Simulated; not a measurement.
# V_H (−1) in a 96-atom cell of MgH2 (Pbcn), part 3 of 3

Aim: the structure, spin and electronic states of V_H in MgH2 (Pbcn) with charge −1. The model is a cell of 96 host atoms with 1 H taken out.

Plane-wave PAW DFT, r2SCAN; relaxation and single points of a defect supercell at fixed charge in a uniform background.

So far. Step 3 (Single point): Under r2SCAN at the first k-point of a 2×2×2 shifted mesh, the highest filled state is spread over 10 of 95 atoms, and the lowest empty one, 1.99 eV above it, is spread over 92 of 95 atoms.

## 5. A variation

Level of this step: plane-wave PAW DFT, r2SCAN; relaxation of a defect supercell at fixed charge, one choice changed.

The first relaxation is repeated from undisplaced atoms, with a change in its input.

qm1.try1/input.yaml reads:

```yaml
crystal:
  lattice:
    - [4.47819636, 0.0, 0.0]
    - [0.0, 5.4013991, 0.0]
    - [0.0, 0.0, 4.90197395]
  atoms:
    - { symbol: Mg, position: [0.5, 0.83404754, 0.75] }
    - { symbol: Mg, position: [0.0, 0.66595246, 0.25] }
    - { symbol: Mg, position: [0.5, 0.16595246, 0.25] }
    - { symbol: Mg, position: [0.0, 0.33404754, 0.75] }
    - { symbol: H, position: [0.72799435, 0.89007645, 0.41977798] }
    - { symbol: H, position: [0.22799435, 0.60992355, 0.58022202] }
    - { symbol: H, position: [0.77200565, 0.60992355, 0.91977798] }
    - { symbol: H, position: [0.27200565, 0.89007645, 0.08022202] }
    - { symbol: H, position: [0.72799435, 0.10992355, 0.91977798] }
    - { symbol: H, position: [0.22799435, 0.39007645, 0.08022202] }
    - { symbol: H, position: [0.77200565, 0.39007645, 0.41977798] }
    - { symbol: H, position: [0.27200565, 0.10992355, 0.58022202] }
  supercell: [2, 2, 2]
  defects: [{ vacancy: 67 }]
total_charge: -1
basis:
  ecutwfc: 500
  xc_grid: 2
hamiltonian:
  xc: r2scan
kpoints:
  mp_grid: { grid: [1, 1, 1] }
scf:
  occupations: { method: fermi_dirac, width: 0.01 }
  max_iter: 100
output:
  forces: true
  charged_corrections:
    epsilon: [4.21, 4.31, 4.31]
    static_epsilon: [11.71, 11.32, 11.39]
    defect_position: [0.636154, 0.445534, 0.540094]
relax:
  f_tol: 0.02
  max_steps: 40
  escape_saddle: false
```

The run is started by

```console
dft run input.yaml --threads 4 --pin off --max-ram 6594MiB --backend cpu --events-out ev --progress --plain --runs-dir out
```

Numbers of over 12 decimals in the logs are rounded to 6 here.

Log:

```text
[...]
Crystal: 95 atoms, lattice volume = 948.572 Å³
Basis set: ecut = 500 eV, 24133 PW (Γ), exchange–correlation on 144×160×144 points (8 copies of the dense FFT grid, shifted against one another)
Bands: 287, of which v1, the nominal top of the filled ones, is band 192 counted from 1 (191 counted from 0)
Symmetry: 1 space group operations
[...]
k-points: 1
[...]
SCF iter   1: F=—  HF=-62666.414851 eV  |F-HF|=—  |Δ(HF+E_count)|=         —  Δρ=8.50e-3  dr2=3.02e0  dr2_τ=1.56e-1  ethr=1.77e-3  ⟨swp⟩=6.0  Hψ=1167  notcnv=0  defer=38
[...]
SCF iter   3: F=—  HF=-62666.436853 eV  |F-HF|=—  |Δ(HF+E_count)|=   1.42e-1  Δρ=1.19e-3  dr2=2.51e-2  dr2_τ=3.45e-4  ethr=2.07e-4  ⟨swp⟩=3.0  Hψ=336  notcnv=0  defer=22
automatic band count: iteration 3 solves 222 bands in place of 287: the levels show a gap, and the empty bands left out lie too high to hold charge; the band table lists the bands solved (type scf.n_extra_bands for more)
SCF iter   4: F=—  HF=-62666.439066 eV  |F-HF|=—  |Δ(HF+E_count)|=   2.21e-3  Δρ=3.78e-4  dr2=3.44e-3  dr2_τ=2.45e-5  ethr=6.53e-6  ⟨swp⟩=3.0  Hψ=308  notcnv=0  defer=22
[...]
SCF iter   6: F=-62666.439300 eV  HF=-62666.439295 eV  |F-HF|=4.71e-6  |Δ(HF+E_count)|=   9.15e-5  Δρ=2.52e-5  dr2=9.85e-6  dr2_τ=6.06e-8  ethr=2.60e-9  ⟨swp⟩=3.0  Hψ=781  notcnv=0
SCF 1 converged in 6 iterations: F = -62666.439300 eV  dr2 = 9.85e-6
[...]
relax step   1: F+E_penalty+E_count = -62666.43930004 eV  Δ(F+E_penalty+E_count) = +0.000e0 eV  max|allowed force component| = 8.989e-1 eV/Å  Δτ_max = 0.0000 Å  (6 SCF iters, dr2 threshold 1.00e-5 eV, accepted)
[...]
relax step   2: F+E_penalty+E_count = -62666.90927990 eV  Δ(F+E_penalty+E_count) = -4.700e-1 eV  max|allowed force component| = 1.697e-1 eV/Å  Δτ_max = 0.1947 Å  (5 SCF iters, dr2 threshold 5.05e-5 eV, accepted)
[...]
relax step   5: F+E_penalty+E_count = -62666.95914776 eV  Δ(F+E_penalty+E_count) = -5.502e-4 eV  max|allowed force component| = 9.200e-3 eV/Å  Δτ_max = 0.0058 Å  (5 SCF iters, accepted)
[...]
SCF 6 converged in 2 iterations: F = -62666.959148 eV  dr2 = 6.42e-9
[...]
SCF converged after 2 iterations
Free energy (F): -62666.959148 eV
[...]
Internal energy: -62666.959148 eV  (E = F + TS)
E sigma→0 (E₀):  -62666.959148 eV
Fermi energy:    5.485263 eV
[...]
--- Forces (eV/Å), atoms counted from 1 ---
  atom   1  Mg    -0.00203261    -0.00495914     0.00365608
  atom   2  Mg     0.00353384    -0.00590005    -0.00228045
  [... 46 atoms left out ...]
  atom  49  Mg     0.00727519     0.00101052    -0.00004363
  [... 5 atoms left out ...]
  atom  55  H     -0.00517629     0.00422124    -0.00261155
  [... 6 atoms left out ...]
  atom  62  Mg    -0.00816698    -0.00545520     0.00261052
  [... 2 atoms left out ...]
  atom  65  H     -0.00014137     0.00309985    -0.00499166
  [... 3 atoms left out ...]
  atom  69  H     -0.00040284     0.00517650    -0.00366071
  [... 10 atoms left out ...]
  atom  80  H     -0.00473044    -0.00331291    -0.00229383
  [... 2 atoms left out ...]
  atom  83  H      0.00124711    -0.00288206    -0.00068723
  [... 2 atoms left out ...]
  atom  86  Mg     0.00654589     0.00798991     0.00469424
[...]
atom  93  H      0.00040810    -0.00366684    -0.00405235
  [... 1 atom left out ...]
  atom  95  H      0.00120656    -0.00233560    -0.00016019
  max |Σ_I F_I| component: 6.23e-4 eV/Å
[...]
--- Band table (eV) ---
[...]
--- Relaxed structure (5 steps of the walk, 5 accepted, 0 SCFs on fresh bases) ---
  F+E_penalty+E_count = -62666.95914776 eV   max|allowed force component| = 9.200e-3 eV/Å
  atoms:
    - { symbol: Mg, position: [0.249490, 0.416442, 0.375389] }
    - { symbol: Mg, position: [-0.002130, 0.333816, 0.126743] }
[...]
- { symbol: Mg, position: [0.739656, 0.417482, 0.386787] }
[...]
- { symbol: H, position: [0.890597, 0.303194, 0.455781] }
[...]
- { symbol: Mg, position: [0.519817, 0.351192, 0.615386] }
[...]
- { symbol: H, position: [0.874457, 0.448877, 0.722000] }
[...]
- { symbol: H, position: [0.613548, 0.191822, 0.538977] }
    [... 10 atoms left out ...]
    - { symbol: H, position: [0.864981, 0.558721, 0.456539] }
    [... 2 atoms left out ...]
    - { symbol: H, position: [0.636643, 0.556929, 0.289575] }
    [... 2 atoms left out ...]
    - { symbol: Mg, position: [0.742095, 0.573390, 0.621870] }
    [... 6 atoms left out ...]
    - { symbol: H, position: [0.615418, 0.699994, 0.541381] }
    [... 1 atom left out ...]
    - { symbol: H, position: [0.639371, 0.557676, 0.797051] }
```

Run time: 64 s. Hardware: 4 threads of Arm Neoverse V1, shared host; peak memory 1.4 GiB.

The change under test: symmetric start. Keys that steer the run, such as step limits, occupations and the start, can differ too, as the input shows.

The steps of the relaxation:

```tsv
step	energy less that of the first step (eV)	largest force component (eV/Å)
1	0.0000	0.8989
2	-0.4700	0.1697
3	-0.5124	0.0785
4	-0.5193	0.0249
5	-0.5198	0.0092
```

The atoms that moved most (Å):

```tsv
atom	dx	dy	dz	length
Mg62	0.177	0.197	-0.094	0.281
H65	0.094	0.041	0.119	0.157
Mg49	-0.093	0.005	0.116	0.148
Mg86	-0.071	-0.104	-0.031	0.129
H33	-0.097	0.053	-0.037	0.116
H95	0.030	0.029	0.068	0.080
Mg75	0.028	-0.049	0.048	0.074
Mg64	-0.009	0.045	-0.051	0.068
```

With the change (symmetric start) the relaxation ends 0.000 eV below the first, level with it.

From the caveats of place-levels on the r2SCAN run of this state at a 2×2×2 shifted mesh, each cut to its opening words:

- charge −1: how wide its charge is, is not read beside other atoms or cores, and a band state would take no correction
- charge −1: its displacements don't fall off away from the defect: farther atoms stand 0.022 Å off the host's places

The relaxation ends 5.5 meV an atom lower, with a largest force component of 0.0092 eV/Å.

## 6. Outcome

```yaml
charge: −1
total_moment: none, the run has no spin polarisation
energy_gained_in_the_first_finished_relaxation_of_this_state_as_set_up: 0.78 eV, from the randomly displaced start
largest_displacement_from_the_ideal_sites: 0.28 Å
atoms_nearest_to_the_centre: Mg 1.63, Mg 1.79, Mg 1.86, H 2.53, H 2.74, H 2.74, H 2.76, H 2.79 Å
correction_by_place_levels_image_charge_and_alignment_r2scan: 0.19 eV
highest_filled_state_at_the_first_k_point: spread over 10 of 95 atoms
lowest_empty_state_at_the_first_k_point: 1.99 eV above it, spread over 92 of 95 atoms
```

What this shows: At charge −1 the cell relaxes by 0.78 eV from its start (a figure that depends in part on that start) in its first finished relaxation; after the last one (r2SCAN) atoms stand up to 0.28 Å from the ideal sites; at the first k-point the highest filled state is spread over 10 of 95 atoms and the lowest empty one lies 1.99 eV above it. place-levels (r2SCAN) holds charge −1 at 0 μB, and puts (0/−1) at 3.40 eV above the valence top, with a gap of 4.29 eV. The energy fell by 0.778 eV from the randomly displaced start; against the sites as typed, Mg62 ends farthest off, by 0.28 Å, once the mean shift is taken out. With the change (higher spin) the relaxation ends 1.067 eV above the first. With the change (symmetric start) the relaxation ends 0.000 eV below the first, level with it. What this leaves open: the images are only 9.0 Å apart; r2SCAN makes the gap too small and tends to spread out bound carriers.

[Logs are printed without paths, hosts, clocks, repeated set-up lines and the standing remarks that a program may print on its own settings, such as how far it seeks lower states.]

[Hosts, paths, dates, database ids (printed as entryN), source tags and the programs' standing remarks are cut or masked in the printed files.]

[A defect's name tells the site on which it was built; relaxed atoms can leave that site.]

[For some hosts the program warned that the k-mesh of the response run may be too coarse for force constants and the static dielectric constant; such warnings are not shown here.]
